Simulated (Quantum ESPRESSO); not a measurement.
# Bands by layer and vacuum level of monolayer P, strain -2 %, part 3 of 6

Aim: the bands that angle-resolved photoemission would see on monolayer P, strain -2 %, and the vacuum level.

Quantum ESPRESSO 7.5; DFT, PBEsol, plane waves, ultrasoft GBRV pseudopotentials, scalar-relativistic.

So far, gap on the k-mesh (eV): step 2 (the crystal that the slab is cut from) 0.0576; step 3 (relaxation) 0.476.

## Step 4: Self-consistent run

The self-consistent run comes first.

scf.in

```
&control
  calculation = 'scf'
  prefix = 'pes'
  outdir = './tmp'
  pseudo_dir = './pp'
  tprnfor = .true.
/
&system
  ibrav = 0
  nat = 4
  ntyp = 1
  ecutwfc = 40.0
  ecutrho = 200.0
  occupations = 'smearing'
  nbnd = 18
  smearing = 'fd'
  degauss = 0.00147
/
&electrons
  conv_thr = 2.4e-08
  mixing_beta = 0.3
  electron_maxstep = 120
  mixing_mode = 'local-TF'
/
ATOMIC_SPECIES
P 30.9738 p_pbesol_v1.5.uspp.F.UPF
CELL_PARAMETERS angstrom
 4.291713940 0.000000000 0.000000000
 0.000000000 3.250072050 0.000000000
 0.000000000 0.000000000 17.130766760
ATOMIC_POSITIONS crystal
P 0.423116860 0.000000000 0.562099340
P 0.076883140 0.500000000 0.562099340
P 0.923116860 0.500000000 0.437900660
P 0.576883140 0.000000000 0.437900660
K_POINTS automatic
6 8 1 0 0 0
```

On the command line:

```bash
> OMP_NUM_THREADS=1 mpirun -n 4 pw.x -nk 4 -in scf.in > scf.out
```

The program printed:

```text
[banner, memory and clock lines left out]
Program PWSCF v.7.5 starts

          URL

     Message from routine setup:
     using ibrav=0 with symmetry is DISCOURAGED, use correct ibrav instead

     G-vector sticks info

     bravais-lattice index     =            0
     lattice parameter (alat)  =       8.1102  a.u.
     unit-cell volume          =    1612.4905 (a.u.)^3
     number of atoms/cell      =            4
     number of atomic types    =            1
     number of electrons       =        20.00
     number of Kohn-Sham states=           18
     kinetic-energy cutoff     =      40.0000  Ry
     charge density cutoff     =     200.0000  Ry
     scf convergence threshold =      2.4E-08
     mixing beta               =       0.3000
     number of iterations used =            8  local-TF  mixing
     Exchange-correlation= SLA  PW   PSX  PSC
                           (   1   4  10   8   0   0   0)

     celldm(1)=   8.110164  celldm(2)=   0.000000  celldm(3)=   0.000000
     celldm(4)=   0.000000  celldm(5)=   0.000000  celldm(6)=   0.000000

     crystal axes: (cart. coord. in units of alat)
               a(1) = (   1.000000   0.000000   0.000000 )
               a(2) = (   0.000000   0.757290   0.000000 )
               a(3) = (   0.000000   0.000000   3.991591 )

     reciprocal axes: (cart. coord. in units 2 pi/alat)
               b(1) = (  1.000000  0.000000  0.000000 )
               b(2) = (  0.000000  1.320498  0.000000 )
               b(3) = (  0.000000  0.000000  0.250527 )

     PseudoPot. # 1 for P  read from file:
     ./pp/p_pbesol_v1.5.uspp.F.UPF
     Pseudo is Ultrasoft + core correction, Zval =  5.0
     Generated by new atomic code, or converted to UPF format
     Using radial grid of  903 points,  6 beta functions with:
                l(1) =   0
                l(2) =   0
                l(3) =   1
                l(4) =   1
                l(5) =   2
                l(6) =   2
     Q(r) pseudized with  8 coefficients,  rinner =    1.300   1.300   1.300
                                                       1.300   1.300

     atomic species   valence    mass     pseudopotential
     P                 5.00    30.97380     P ( 1.00)

      8 Sym. Ops., with inversion, found ( 4 have fractional translation)

   Cartesian axes

     site n.     atom                  positions (alat units)
         1        P      tau(   1) = (   0.4231169   0.0000000   2.2436707  )
         2        P      tau(   2) = (   0.0768831   0.3786450   2.2436707  )
         3        P      tau(   3) = (   0.9231169   0.3786450   1.7479203  )
         4        P      tau(   4) = (   0.5768831   0.0000000   1.7479203  )

     number of k points=    20  Fermi-Dirac smearing, width (Ry)=  0.0015
                       cart. coord. in units 2pi/alat
        k(    1) = (   0.0000000   0.0000000   0.0000000), wk =   0.0416667
        k(    2) = (   0.0000000   0.1650623   0.0000000), wk =   0.0833333
        k(    3) = (   0.0000000   0.3301245   0.0000000), wk =   0.0833333
        k(    4) = (   0.0000000   0.4951868   0.0000000), wk =   0.0833333
        k(    5) = (   0.0000000  -0.6602490   0.0000000), wk =   0.0416667
        k(    6) = (   0.1666667   0.0000000   0.0000000), wk =   0.0833333
        k(    7) = (   0.1666667   0.1650623   0.0000000), wk =   0.1666667
        k(    8) = (   0.1666667   0.3301245   0.0000000), wk =   0.1666667
        k(    9) = (   0.1666667   0.4951868   0.0000000), wk =   0.1666667
        k(   10) = (   0.1666667  -0.6602490   0.0000000), wk =   0.0833333
        k(   11) = (   0.3333333   0.0000000   0.0000000), wk =   0.0833333
        k(   12) = (   0.3333333   0.1650623   0.0000000), wk =   0.1666667
        k(   13) = (   0.3333333   0.3301245   0.0000000), wk =   0.1666667
        k(   14) = (   0.3333333   0.4951868   0.0000000), wk =   0.1666667
        k(   15) = (   0.3333333  -0.6602490   0.0000000), wk =   0.0833333
        k(   16) = (  -0.5000000   0.0000000   0.0000000), wk =   0.0416667
        k(   17) = (  -0.5000000   0.1650623   0.0000000), wk =   0.0833333
        k(   18) = (  -0.5000000   0.3301245   0.0000000), wk =   0.0833333
        k(   19) = (  -0.5000000   0.4951868   0.0000000), wk =   0.0833333
        k(   20) = (  -0.5000000  -0.6602490   0.0000000), wk =   0.0416667

     Dense  grid:    76995 G-vectors     FFT dimensions: (  40,  30, 150)

     Smooth grid:    55219 G-vectors     FFT dimensions: (  36,  30, 135)

     Initial potential from superposition of free atoms

     starting charge      19.9994, renormalised to      20.0000

     negative rho (up, down):  1.002E-04 0.000E+00
     Starting wfcs are   16 randomized atomic wfcs +    2 random wfcs

     per-process dynamical memory:    59.3 Mb

     Self-consistent Calculation

     iteration #  1     ecut=    40.00 Ry     beta= 0.30
     Davidson diagonalization with overlap
     ethr =  1.00E-02,  avg # of iterations =  5.1

     Threshold (ethr) on eigenvalues was too large:
     Diagonalizing with lowered threshold

     Davidson diagonalization with overlap
     ethr =  3.17E-04,  avg # of iterations =  3.4

     negative rho (up, down):  2.072E-06 0.000E+00

     total energy              =     -61.90729952 Ry
     estimated scf accuracy    <       0.06547400 Ry

     iteration #  2     ecut=    40.00 Ry     beta= 0.30
     Davidson diagonalization with overlap
     ethr =  3.27E-04,  avg # of iterations =  1.1

     total energy              =     -61.89408283 Ry
     estimated scf accuracy    <       0.04184909 Ry

     iteration #  3     ecut=    40.00 Ry     beta= 0.30
     Davidson diagonalization with overlap
     ethr =  2.09E-04,  avg # of iterations =  3.6

     total energy              =     -61.89626546 Ry
     estimated scf accuracy    <       0.00259786 Ry

     iteration #  4     ecut=    40.00 Ry     beta= 0.30
     Davidson diagonalization with overlap
     ethr =  1.30E-05,  avg # of iterations =  5.3

     total energy              =     -61.89581681 Ry
     estimated scf accuracy    <       0.00169702 Ry

     iteration #  5     ecut=    40.00 Ry     beta= 0.30
     Davidson diagonalization with overlap
     ethr =  8.49E-06,  avg # of iterations =  5.0

     total energy              =     -61.89591948 Ry
     estimated scf accuracy    <       0.00047927 Ry

     iteration #  6     ecut=    40.00 Ry     beta= 0.30
     Davidson diagonalization with overlap
     ethr =  2.40E-06,  avg # of iterations =  5.0

     negative rho (up, down):  1.755E-04 0.000E+00

     total energy              =     -61.89590775 Ry
     estimated scf accuracy    <       0.00031092 Ry

     iteration #  7     ecut=    40.00 Ry     beta= 0.30
     Davidson diagonalization with overlap
     ethr =  1.55E-06,  avg # of iterations =  5.2

     negative rho (up, down):  7.581E-04 0.000E+00

     total energy              =     -61.89599465 Ry
     estimated scf accuracy    <       0.00010310 Ry

     iteration #  8     ecut=    40.00 Ry     beta= 0.30
     Davidson diagonalization with overlap
     ethr =  5.16E-07,  avg # of iterations =  5.2

     negative rho (up, down):  1.170E-03 0.000E+00

     total energy              =     -61.89609253 Ry
     estimated scf accuracy    <       0.00003271 Ry

     iteration #  9     ecut=    40.00 Ry     beta= 0.30
     Davidson diagonalization with overlap
     ethr =  1.64E-07,  avg # of iterations =  5.5

     negative rho (up, down):  3.345E-04 0.000E+00

     total energy              =     -61.89609859 Ry
     estimated scf accuracy    <       0.00000267 Ry

     iteration # 10     ecut=    40.00 Ry     beta= 0.30
     Davidson diagonalization with overlap
     ethr =  1.34E-08,  avg # of iterations =  6.7

     negative rho (up, down):  2.494E-04 0.000E+00

     total energy              =     -61.89610143 Ry
     estimated scf accuracy    <       0.00000023 Ry

     iteration # 11     ecut=    40.00 Ry     beta= 0.30
     Davidson diagonalization with overlap
     ethr =  1.16E-09,  avg # of iterations =  3.4

     negative rho (up, down):  2.704E-04 0.000E+00

     End of self-consistent calculation

          k = 0.0000 0.0000 0.0000 (  6865 PWs)   bands (ev):

   -16.5597 -13.7870  -9.9585  -7.0791  -6.0861  -5.3866  -4.5622  -3.2179
    -2.7472  -1.0160  -0.5398   0.4774   1.8281   2.6705   3.1972   3.3124
     4.2523   4.8450

          k = 0.0000 0.1651 0.0000 (  6901 PWs)   bands (ev):

   -16.3652 -13.5861 -10.0956  -6.9220  -5.9084  -5.6508  -5.4762  -3.6043
    -3.1001  -1.0505  -0.3504   1.6294   1.9408   3.0853   3.4227   3.5080
     4.4031   4.4928

          k = 0.0000 0.3301 0.0000 (  6868 PWs)   bands (ev):

   -15.7868 -12.9861 -10.7810  -7.0669  -6.4832  -6.3921  -5.3921  -3.9318
    -2.8875  -1.5036   0.1493   0.2108   2.0879   2.7187   3.4943   4.0664
     4.2163   4.7292

          k = 0.0000 0.4952 0.0000 (  6920 PWs)   bands (ev):

   -14.8432 -12.1156 -11.9958  -8.9452  -6.3136  -5.9324  -4.6126  -3.6645
    -3.0912  -2.3847  -0.2462   0.5389   1.0165   1.2774   1.9861   3.7204
     5.0872   5.2785

          k = 0.0000-0.6602 0.0000 (  6884 PWs)   bands (ev):

   -13.5800 -13.5800 -10.6344 -10.6344  -5.8419  -5.8419  -3.8405  -3.8405
    -3.1702  -3.1702   0.1967   0.1967   0.6079   0.6079   2.3579   2.3579
     5.7257   5.7257

          k = 0.1667 0.0000 0.0000 (  6864 PWs)   bands (ev):

   -16.3931 -13.9182 -10.2953  -7.6464  -5.5480  -5.2581  -4.4305  -2.8171
    -2.2184  -1.9876   0.2639   0.6127   1.5468   2.3640   3.4263   3.7548
     4.3463   4.4610

          k = 0.1667 0.1651 0.0000 (  6874 PWs)   bands (ev):

   -16.1997 -13.7233 -10.3263  -7.5383  -5.9494  -5.5598  -4.5550  -3.9556
    -2.2322  -1.9207   0.3493   1.4173   2.0687   3.0401   3.3465   3.6426
     3.8607   4.5987

          k = 0.1667 0.3301 0.0000 (  6882 PWs)   bands (ev):

   -15.6255 -13.1532 -10.7179  -7.6240  -6.9894  -6.2030  -4.5075  -4.2747
    -2.7315  -1.9407   0.5978   0.6832   1.5964   3.0678   3.7936   4.2266
     4.4419   4.9304

          k = 0.1667 0.4952 0.0000 (  6906 PWs)   bands (ev):

[...]
4.6625   5.2881

          k = 0.1667-0.6602 0.0000 (  6880 PWs)   bands (ev):

[...]
5.1593   5.1593

          k = 0.3333 0.0000 0.0000 (  6886 PWs)   bands (ev):

[...]
4.1071   4.6882

          k = 0.3333 0.1651 0.0000 (  6886 PWs)   bands (ev):

[...]
4.3230   4.6914

          k = 0.3333 0.3301 0.0000 (  6880 PWs)   bands (ev):

[...]
4.9419   5.4585

          k = 0.3333 0.4952 0.0000 (  6903 PWs)   bands (ev):

[...]
5.5622   5.9187

          k = 0.3333-0.6602 0.0000 (  6908 PWs)   bands (ev):

[...]
4.9912   4.9912

          k =-0.5000 0.0000 0.0000 (  6920 PWs)   bands (ev):

[...]
5.1507   5.1508

          k =-0.5000 0.1651 0.0000 (  6904 PWs)   bands (ev):

   -15.0046 -15.0046  -9.7934  -9.7934  -5.0007  -5.0007  -4.2619  -4.2619
    -1.7697  -1.7697   1.7059   1.7059   2.2048   2.2048   3.2565   3.2565
     5.3647   5.3648

          k =-0.5000 0.3301 0.0000 (  6880 PWs)   bands (ev):

   -14.4623 -14.4623  -9.6471  -9.6471  -6.7681  -6.7681  -4.1169  -4.1169
    -2.5998  -2.5998   1.8962   1.8962   2.6474   2.6474   4.5166   4.5166
     5.5213   5.5213

          k =-0.5000 0.4952 0.0000 (  6886 PWs)   bands (ev):

   -13.6452 -13.6452 -10.2574 -10.2574  -7.1527  -7.1527  -4.9432  -4.9432
    -2.7549  -2.7549   1.7409   1.7409   2.9316   2.9316   4.4768   4.4768
     6.0143   6.0143

          k =-0.5000-0.6602 0.0000 (  6912 PWs)   bands (ev):

   -13.0501 -13.0501 -10.9812 -10.9812  -6.2583  -6.2583  -6.2429  -6.2429
    -2.5243  -2.5243   1.2882   1.2882   3.6035   3.6035   4.8484   4.8484
     4.8521   4.8521

     the Fermi energy is    -0.7744 ev

!    total energy              =     -61.89610157 Ry
     estimated scf accuracy    <       0.00000002 Ry
     smearing contrib. (-TS)   =      -0.00000001 Ry
     internal energy E=F+TS    =     -61.89610155 Ry

     The total energy is F=E-TS. E is the sum of the following terms:
     one-electron contribution =    -299.06108146 Ry
     hartree contribution      =     153.37538891 Ry
     xc contribution           =     -23.50015199 Ry
     ewald contribution        =     107.28974299 Ry

     convergence has been achieved in  11 iterations

     negative rho (up, down):  2.704E-04 0.000E+00

     Forces acting on atoms (cartesian axes, Ry/au):

     atom    1 type  1   force =     0.00063019    0.00000000    0.00187428
     atom    2 type  1   force =    -0.00063019    0.00000000    0.00187428
     atom    3 type  1   force =     0.00063019    0.00000000   -0.00187428
     atom    4 type  1   force =    -0.00063019    0.00000000   -0.00187428

     Total force =     0.003955     Total SCF correction =     0.000155

     XML data file, charge density, pseudopotentials, collected wavefunctions

                                        0.00s GPU  (     338 calls)
```

It took 13 s on 4 MPI ranks of AMD EPYC 9R14 (Zen 4), shared host; 52 s of CPU time.

This step gave:

| Property | Result |
| --- | --- |
| free energy | -842.1394 eV |
| Fermi energy | -0.7744 eV |
| gap on the k-mesh | 0.4761 eV |

## Step 5: Planar potential and vacuum level

pp.x writes the bare plus Hartree potential and average.x takes its planar mean, whose flat part in the vacuum is the vacuum level.

pp.in

```
&inputpp
  prefix = 'pes'
  outdir = './tmp'
  filplot = 'v.dat'
  plot_num = 11
/
```

average.in

```
1
v.dat
1.0
400
3
3.779
```

On the command line:

```bash
> OMP_NUM_THREADS=1 pp.x -in pp.in > pp.out
> OMP_NUM_THREADS=1 average.x < average.in > average.out
```

The program printed:

```text
[banner, memory and clock lines left out]
Program POST-PROC v.7.5 starts

          URL

     ./tmp/pes.save/

     IMPORTANT: XC functional enforced from input :
     Exchange-correlation= PBESOL
                           (   1   4  10   8   0   0   0)
     Any further DFT definition will be discarded
     Please, verify this is what you really want

     G-vector sticks info

     negative rho (up, down):  2.704E-04 0.000E+00

     Calling punch_plot, plot_num =  11
     Writing data to file  v.dat
     Message from routine chdens:
     namelist plot not found or invalid, exiting
```

Elapsed: 2.8 s, on 1 MPI rank.

Numbers from this step:

| Quantity | Value |
| --- | --- |
| ionisation potential, upper face | 4.801 eV |
| upper vacuum level less the lowest empty level (Kohn–Sham affinity) | 4.325 eV |
| ionisation potential, lower face | 4.801 eV |

From the valence-band maximum. The planar mean, electrostatic potential by z:

z (Å), planar mean, electrostatic potential (eV) and a bar from the least value:
```
      0.0        4.8 ##############################
      0.5        4.8 ##############################
      1.0        4.8 ##############################
      1.5        4.8 ##############################
      2.0        4.8 ##############################
      2.5        4.8 ##############################
      3.0        4.8 ##############################
      3.5        4.8 ##############################
      4.0        4.8 ##############################
      4.5        4.8 ##############################
      5.0        4.8 ##############################
      5.5        4.7 ##############################
      6.0        4.1 #############################
      6.5        1.7 ##########################
      7.0       -7.9 ##############
      7.5      -18.6 
      8.0       -8.9 ############
      8.5       -0.6 #######################
      9.0       -5.3 #################
      9.5      -17.9 #
     10.0      -11.9 #########
     10.5        0.2 ########################
     11.0        3.8 #############################
     11.5        4.6 ##############################
     12.0        4.8 ##############################
     12.5        4.8 ##############################
     13.0        4.8 ##############################
     13.5        4.8 ##############################
     14.0        4.8 ##############################
     14.5        4.8 ##############################
     15.0        4.8 ##############################
     15.5        4.8 ##############################
     16.0        4.8 ##############################
     16.5        4.8 ##############################
     17.0        4.8 ##############################
```

(Part 3 of 6 ends here.)

[Logs are printed without paths, hosts, clocks, repeated set-up lines and the standing remarks that a program may print on its own settings, such as how far it seeks lower states.]

[Hosts, paths, dates, database ids (printed as entryN), source tags and the programs' standing remarks are cut or masked in the printed files.]

[Maps of the electrostatic potential energy from the unnamed code leave out the sawtooth potential of an applied field or a dipole correction, so their vacuum need not be flat; work functions include it.]
